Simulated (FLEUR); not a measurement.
# Collinear magnetic orders of PrIn with FLEUR

Aim: find out whether PrIn carries moments, and which collinear order costs least.

Main program and level: FLEUR MaX-R8.1; PBE with U = 6 eV on Pr f; all-electron FLAPW, Dirac cores, scalar-relativistic bands.

This is a report of a sequence of runs, with most program output left out.

### Step 1. Set-up

The structure is cubic, space group Pm-3m (No. 221). The conventional cell has a = 3.899 Å, b = 3.899 Å, c = 3.899 Å, α = 90.00°, β = 90.00°, γ = 90.00°. Nearest to Pr lie 8 In at 3.38 Å. Nearest to In lie 8 Pr at 3.38 Å. Farther neighbours are not listed.

Coordinates:

```xyz
2
Lattice="3.8987 0.0000 0.0000 0.0000 3.8987 0.0000 0.0000 0.0000 3.8987" Properties=species:S:1:pos:R:3 pbc="T T T"
Pr    1.9494    1.9494    1.9494
In    0.0000    0.0000    0.0000
```

The cell comes from a database of computed structures and need not be the stable phase.

### Step 2. Start 1: ferro +

The parallel start is the test of whether parallel moments hold. A Hubbard U acts on the open shell, since semilocal functionals spread its electrons too much.

The file n_mmp_mat seeds the f occupations with whole cubic orbitals by Hund's first rule, so that the U acts from the first pass. inpgen writes inp.xml from crystal.txt; cutoffs, mixing, functional, smearing and local orbitals are then set in the file. The k list default-1 (kpts.xml, not shown) is a Γ-centred 6×6×6 mesh; where the ranks do not divide the number of points, some are split in two of half the weight.

File inp.xml:

```
<?xml version="1.0" encoding="UTF-8" standalone="no"?>
<fleurInput fleurInputVersion="0.39">
   <comment>
      PrIn
   </comment>
   <calculationSetup>
      <cutoffs Kmax="3.6" Gmax="10.8" GmaxXC="10.8" numbands="0"/>
      <scfLoop itmax="130" minDistance="0.0001" maxIterBroyd="15" imix="Anderson" alpha="0.05" precondParam="0.0" spinf="2.0" sdNocoIR="T"/>
      <coreElectrons ctail="T" frcor="F" kcrel="0" coretail_lmax="0"/>
      <xcFunctional name="pbe" relativisticCorrections="F"/>
      <magnetism jspins="2"/>
      <soc l_soc="F" theta="0.0" phi="0.0" spav="F"/>
      <expertModes spex="0" secvar="F"/>
      <geometryOptimization l_f="F" forcealpha="1.0" forcemix="BFGS" epsdisp="0.00001" epsforce="0.00001"/>
      <ldaU l_linMix="F" mixParam="0.05" spinf="1.0"/>
   </calculationSetup>
   <cell>
      <bzIntegration valenceElectrons="26.0" mode="hist" fermiSmearingEnergy="0.00293995">
         <kPointListSelection listName="default-1"/>
         <xi:include xmlns:xi="http://www.w3.org/2001/XInclude" href="kpts.xml"> </xi:include>
      </bzIntegration>
      <xi:include xmlns:xi="http://www.w3.org/2001/XInclude" href="sym.xml"> </xi:include>
      <bulkLattice scale="1.0">
         <bravaisMatrix>
            <row-1>    7.3675324439878116     0.0000000000000000     0.0000000000000000</row-1>
            <row-2>    0.0000000000000000     7.3675324439878116     0.0000000000000000</row-2>
            <row-3>    0.0000000000000000     0.0000000000000000     7.3675324439878116</row-3>
         </bravaisMatrix>
      </bulkLattice>
   </cell>
   <atomSpecies>
      <species name="Praseodymi2.001" element="Pr" atomicNumber="59">
         <mtSphere radius="2.8" gridPoints="925" logIncrement="0.014"/>
         <atomicCutoffs lmax="10" lnonsphr="8"/>
         <electronConfig flipSpins="F">
            <coreConfig>(1s1/2) (2s1/2) (2p1/2) (2p3/2) (3s1/2) (3p1/2) (3p3/2) (4s1/2) (3d3/2) (3d5/2) (4p1/2) (4p3/2) (4d3/2) (4d5/2)</coreConfig>
            <valenceConfig>(5s1/2) (5p1/2) (5p3/2) (6s1/2) (4f5/2) (4f7/2)</valenceConfig>
            <stateOccupation state="(4f5/2)" spinUp="0.7862142857143" spinDown="0.4995"/>
            <stateOccupation state="(4f7/2)" spinUp="1.7142857142857" spinDown="0.0"/>
         </electronConfig>
         <energyParameters s="6" p="6" d="5" f="4"/>
         <ldaU l="3" U="6.0" J="0.0" l_amf="F"/>
         <lo type="SCLO" l="0" n="5" eDeriv="0"/>
         <lo type="SCLO" l="1" n="5" eDeriv="0"/>
      </species>
      <species name="Indium (In)" element="In" atomicNumber="49">
         <mtSphere radius="2.8" gridPoints="925" logIncrement="0.014"/>
         <atomicCutoffs lmax="10" lnonsphr="8"/>
         <electronConfig flipSpins="F">
            <coreConfig>(1s1/2) (2s1/2) (2p1/2) (2p3/2) (3s1/2) (3p1/2) (3p3/2) (4s1/2) (3d3/2) (3d5/2) (4p1/2) (4p3/2)</coreConfig>
            <valenceConfig>(5s1/2) (4d3/2) (4d5/2) (5p1/2) (5p3/2)</valenceConfig>
            <stateOccupation state="(5p1/2)" spinUp="0.166667" spinDown="0.166667"/>
            <stateOccupation state="(5p3/2)" spinUp="0.333333" spinDown="0.333333"/>
         </electronConfig>
         <energyParameters s="5" p="5" d="5" f="4"/>
         <lo type="SCLO" l="2" n="4" eDeriv="0"/>
      </species>
   </atomSpecies>
   <atomGroups>
      <atomGroup species="Praseodymi2.001">
         <relPos label="                   1">1.000/2.000 1.000/2.000 1.000/2.000</relPos>
         <force calculate="T" relaxXYZ="TTT"/>
      </atomGroup>
      <atomGroup species="Indium (In)">
         <relPos label="                   2">.0000000000 .0000000000 .0000000000</relPos>
         <force calculate="T" relaxXYZ="TTT"/>
      </atomGroup>
   </atomGroups>
   <output dos="F" band="F" slice="F">
      <bandDOS minEnergy="-.5*Htr" maxEnergy="0.5*Htr" sigma="0.015" storeEVData="T"/>
      <plotting iplot="0" polar="F">
         <plot TwoD="T" vec1="  1.0  0.0  0.0" vec2="  0.0  1.0  0.0" vec3="  0.0  0.0  1.0" zero="  0.0  0.0  0.0" file="plot"/>
      </plotting>
      <moessbauerParams electricFieldGradient="F" isomerShift="F" coreHyperfine="F" valenceHyperfine="F"/>
   </output>
</fleurInput>
```

File crystal.txt:

```
PrIn
&input film=F cartesian=F /
3.89873027000  0.00000000000  0.00000000000
0.00000000000  3.89873027000  0.00000000000
0.00000000000  0.00000000000  3.89873027000
1.8897261246
1.0 1.0 1.0

2
59 0.50000000000  0.50000000000  0.50000000000 : 2.001
49 0.00000000000  0.00000000000  0.00000000000

&kpt div1=6 div2=6 div3=6 gamma=T /
```

On the command line:

```console
$ OMP_NUM_THREADS=1 inpgen -f crystal.txt > inpgen.log  # inp.xml is then edited as shown
$ OMP_NUM_THREADS=1 mpirun -n 4 fleur_MPI > fleur.log
```

Elapsed: 22 s, on 4 MPI ranks of AMD EPYC 9R14 (Zen 4), shared host; peak memory 0.28 GiB.

Read from the output:

| Quantity | Value |
| --- | --- |
| free energy | -411600.0471 eV |
| program's band gap on this mesh (in a metal only a level spacing) | 0.009929 eV |
| magnetization | 2.043 μB |
| final state | ferromagnetic |
| largest moment | 2.062 μB |

After 31 cycles the largest moment stands at 2.06 μB.

### Step 3. Order 2, typed as antiferro q=(0,1/2,1/2) +-

Reversing part of the moments tests the sign of the couplings between them.

This order needs a doubled cell of 4 atoms. The mesh is halved along the doubled vector, so that both cells sample the same points. The k list default-1 (kpts.xml, not shown) is a Γ-centred 6×3×6 mesh.

inp.xml: that of step 2 with these lines changed.

```diff
@@ -17,3 +17,3 @@
    <cell>
-      <bzIntegration valenceElectrons="26.0" mode="hist" fermiSmearingEnergy="0.00293995">
+      <bzIntegration valenceElectrons="52.0" mode="hist" fermiSmearingEnergy="0.00293995">
          <kPointListSelection listName="default-1"/>
@@ -25,4 +25,4 @@
             <row-1>    7.3675324439878116     0.0000000000000000     0.0000000000000000</row-1>
-            <row-2>    0.0000000000000000     7.3675324439878116     0.0000000000000000</row-2>
-            <row-3>    0.0000000000000000     0.0000000000000000     7.3675324439878116</row-3>
+            <row-2>    0.0000000000000000    14.7350648879756232     0.0000000000000000</row-2>
+            <row-3>    0.0000000000000000     7.3675324439878116     7.3675324439878116</row-3>
          </bravaisMatrix>
@@ -39,2 +39,16 @@
             <stateOccupation state="(4f7/2)" spinUp="1.7142857142857" spinDown="0.0"/>
+         </electronConfig>
+         <energyParameters s="6" p="6" d="5" f="4"/>
+         <ldaU l="3" U="6.0" J="0.0" l_amf="F"/>
+         <lo type="SCLO" l="0" n="5" eDeriv="0"/>
+         <lo type="SCLO" l="1" n="5" eDeriv="0"/>
+      </species>
+      <species name="Praseodymi-2.001" element="Pr" atomicNumber="59">
+         <mtSphere radius="2.8" gridPoints="925" logIncrement="0.014"/>
+         <atomicCutoffs lmax="10" lnonsphr="8"/>
+         <electronConfig flipSpins="F">
+            <coreConfig>(1s1/2) (2s1/2) (2p1/2) (2p3/2) (3s1/2) (3p1/2) (3p3/2) (4s1/2) (3d3/2) (3d5/2) (4p1/2) (4p3/2) (4d3/2) (4d5/2)</coreConfig>
+            <valenceConfig>(5s1/2) (5p1/2) (5p3/2) (6s1/2) (4f5/2) (4f7/2)</valenceConfig>
+            <stateOccupation state="(4f5/2)" spinUp="0.4995" spinDown="0.7862142857143"/>
+            <stateOccupation state="(4f7/2)" spinUp="0.0" spinDown="1.7142857142857"/>
          </electronConfig>
@@ -60,3 +74,7 @@
       <atomGroup species="Praseodymi2.001">
-         <relPos label="                   1">1.000/2.000 1.000/2.000 1.000/2.000</relPos>
+         <relPos label="                   1">1.000/2.000 .0000000000 1.000/2.000</relPos>
+         <force calculate="T" relaxXYZ="TTT"/>
+      </atomGroup>
+      <atomGroup species="Praseodymi-2.001">
+         <relPos label="                   2">1.000/2.000 1.000/2.000 1.000/2.000</relPos>
          <force calculate="T" relaxXYZ="TTT"/>
@@ -64,3 +82,4 @@
       <atomGroup species="Indium (In)">
-         <relPos label="                   2">.0000000000 .0000000000 .0000000000</relPos>
+         <relPos label="                   3">.0000000000 .0000000000 .0000000000</relPos>
+         <relPos label="                   4">.0000000000 1.000/2.000 .0000000000</relPos>
          <force calculate="T" relaxXYZ="TTT"/>
```

File crystal.txt:

```
PrIn
&input film=F cartesian=F /
3.89873027000  0.00000000000  0.00000000000
0.00000000000  7.79746054000  0.00000000000
0.00000000000  3.89873027000  3.89873027000
1.8897261246
1.0 1.0 1.0

4
59 0.50000000000  0.00000000000  0.50000000000 : 2.001
59 0.50000000000  0.50000000000  0.50000000000 : -2.001
49 0.00000000000  0.00000000000  0.00000000000
49 0.00000000000  0.50000000000  0.00000000000

&kpt div1=6 div2=3 div3=6 gamma=T /
```

The job ended after 90 s (4 MPI ranks; peak memory 0.44 GiB).

Spin moment in the muffin-tin sphere by atom:

```
atom  spin moment in the muffin-tin sphere (μB)
 Pr1                                       2.06
 Pr2                                      -2.06
 In3                                       0.00
 In4                                       0.00
```

This step gave:

* free energy: -823203.6463 eV
* program's band gap on this mesh (in a metal only a level spacing): 0.001145 eV
* magnetization: 0 μB
* final state: antiferromagnetic

It lies 1776 meV a seeded atom under the first start (under a U so large a difference can come mostly from another filling of the orbitals), and its largest moment is 2.06 μB against 2.06 μB.

### Step 4. Order 3, typed as antiferro q=(1/2,1/2,1/2) +-

This order needs a doubled cell of 4 atoms. The mesh is halved along the doubled vector, so that both cells sample the same points. The k list default-1 (kpts.xml, not shown) is a Γ-centred 3×6×6 mesh.

inp.xml: that of step 3 with these lines changed.

```diff
@@ -24,5 +24,5 @@
          <bravaisMatrix>
-            <row-1>    7.3675324439878116     0.0000000000000000     0.0000000000000000</row-1>
-            <row-2>    0.0000000000000000    14.7350648879756232     0.0000000000000000</row-2>
-            <row-3>    0.0000000000000000     7.3675324439878116     7.3675324439878116</row-3>
+            <row-1>   14.7350648879756232     0.0000000000000000     0.0000000000000000</row-1>
+            <row-2>    7.3675324439878116     7.3675324439878116     0.0000000000000000</row-2>
+            <row-3>    7.3675324439878116     0.0000000000000000     7.3675324439878116</row-3>
          </bravaisMatrix>
@@ -74,3 +74,3 @@
       <atomGroup species="Praseodymi2.001">
-         <relPos label="                   1">1.000/2.000 .0000000000 1.000/2.000</relPos>
+         <relPos label="                   1">1.000/2.000 1.000/2.000 1.000/2.000</relPos>
          <force calculate="T" relaxXYZ="TTT"/>
@@ -78,3 +78,3 @@
       <atomGroup species="Praseodymi-2.001">
-         <relPos label="                   2">1.000/2.000 1.000/2.000 1.000/2.000</relPos>
+         <relPos label="                   2">.0000000000 1.000/2.000 1.000/2.000</relPos>
          <force calculate="T" relaxXYZ="TTT"/>
@@ -82,4 +82,4 @@
       <atomGroup species="Indium (In)">
-         <relPos label="                   3">.0000000000 .0000000000 .0000000000</relPos>
-         <relPos label="                   4">.0000000000 1.000/2.000 .0000000000</relPos>
+         <relPos label="                   3">-1.000/4.000 .0000000000 .0000000000</relPos>
+         <relPos label="                   4">1.000/4.000 .0000000000 .0000000000</relPos>
          <force calculate="T" relaxXYZ="TTT"/>
```

File crystal.txt:

```
PrIn
&input film=F cartesian=F /
7.79746054000  0.00000000000  0.00000000000
3.89873027000  3.89873027000  0.00000000000
3.89873027000  0.00000000000  3.89873027000
1.8897261246
1.0 1.0 1.0

4
59 0.75000000000  0.50000000000  0.50000000000 : 2.001
59 0.25000000000  0.50000000000  0.50000000000 : -2.001
49 0.00000000000  0.00000000000  0.00000000000
49 0.50000000000  0.00000000000  0.00000000000

&kpt div1=3 div2=6 div3=6 gamma=T /
```

The job ended after 91 s (4 MPI ranks; peak memory 0.39 GiB).

Spin moment in the muffin-tin sphere by atom:

```
atom  spin moment in the muffin-tin sphere (μB)
 Pr1                                       2.51
 Pr2                                      -2.51
 In3                                       0.00
 In4                                       0.00
```

Numbers from this step:

- free energy: -823201.5013 eV
- program's band gap on this mesh (in a metal only a level spacing): 0.005174 eV
- magnetization: 0 μB
- final state: antiferromagnetic

It lies 704 meV a seeded atom under the first start (under a U so large a difference can come mostly from another filling of the orbitals), and its largest moment is 2.51 μB against 2.06 μB.

### Step 5. Ranking

Free energies are divided by the number of seeded atoms, so that cells of unlike size compare. Wavevectors q in the names are fractions of the primitive cell's reciprocal vectors.

Orders:

```csv
start,final state,typed order kept,energy over the lowest (meV a seeded atom),largest sphere moment (μB),net moment (μB a primitive cell),mesh matched,CPU time (s)
ferro +,ferromagnetic,yes,1776,2.062,2.043,yes,85.28
"antiferro q=(0,1/2,1/2) +-",antiferromagnetic,yes,0,2.065,0,yes,357.6
"antiferro q=(1/2,1/2,1/2) +-",antiferromagnetic,yes,1072,2.505,0,yes,361.8
```

Eigenvalues of the occupation matrices of the first corrected atom:

| start | majority spin | minority spin |
| --- | --- | --- |
| ferro + | 0.98 0.36 0.36 0.36 0.00 0.00 0.00 | 0.00 0.00 0.00 0.00 0.00 0.00 0.00 |
| antiferro q=(0,1/2,1/2) +- | 0.98 0.98 0.01 0.01 0.00 0.00 0.00 | 0.00 0.00 0.00 0.00 0.00 0.00 0.00 |
| antiferro q=(1/2,1/2,1/2) +- | 0.94 0.74 0.74 0.00 0.00 0.00 0.00 | 0.00 0.00 0.00 0.00 0.00 0.00 0.00 |

### Step 6. What came out

| Property | Result |
| --- | --- |
| moments, largest by run | 2.06, 2.06, 2.51 μB |
| spread of the energies | 1776 meV a seeded atom |

**Reading.** No order can be named lowest. Under a U these runs seem to end in unlike orbital states: the occupations of the corrected shell differ between them, or their energies lie too far apart for exchange. The differences are then no exchange energies. Open f shells have many stationary orbital fillings, so the state need not be the lowest, and spin-only moments miss the orbital part.

[Logs and program files are shortened in this print: banners, set-up blocks, solver, clock and traceback lines can be left out without a mark of their own.]

[Logs are printed without paths, hosts, clocks, repeated set-up lines and the standing remarks that a program may print on its own settings, such as how far it seeks lower states.]

[Hosts, paths, dates, database ids (printed as entryN), source tags and the programs' standing remarks are cut or masked in the printed files.]

[Where a cell is said to come from a database of computed structures, the database is the Materials Project.]
